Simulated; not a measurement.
Computed results, one entry a study.

**Ir (Fm-3m, 1 atom in the cell): relaxing the cell for a phonon run**

The structure is cubic, space group Fm-3m (No. 225). Conventional cell: a = 3.830 Å, b = 3.830 Å, c = 3.830 Å, α = 90.00°, β = 90.00°, γ = 90.00°. Nearest to Ir lie 12 Ir at 2.71 Å.

- method: DFT PBEsol, scalar-relativistic, plane waves, PAW; PAW set soft_1
- program: unnamed code
- settings of one run: cutoff 420 eV, 20×20×20 k-mesh, Methfessel-Paxton occupations, smearing width 0.2 eV, PAW set soft 1
- cost: 3 runs, 5.8 s in all on 4 threads of Arm Neoverse V2, shared host (the runs of this entry)
- notes: The database entry behind the starting cell differs from later determinations by our own check (0.1 to 0.3 % short, probably kX units). Spin-orbit coupling is left out, which can matter for the heavy elements here. The PAW files were made for PBE and serve the other functionals too.
- space group after relaxation (within 0.01 Å): Fm-3m
- lattice constant a: 3.830 Å
- lattice constant b: 3.830 Å
- lattice constant c: 3.830 Å
- volume per atom: 14.0 Å³

The forces vanish by symmetry and the pressure is 0.000 GPa, within the tolerances set. The cell now holds 14.04 Å³/atom. The relaxation keeps the symmetry of its start, so it says nothing on stability against lower symmetry.

[Hosts, paths, dates, database ids (printed as entryN), source tags and the programs' standing remarks are cut or masked in the printed files.]
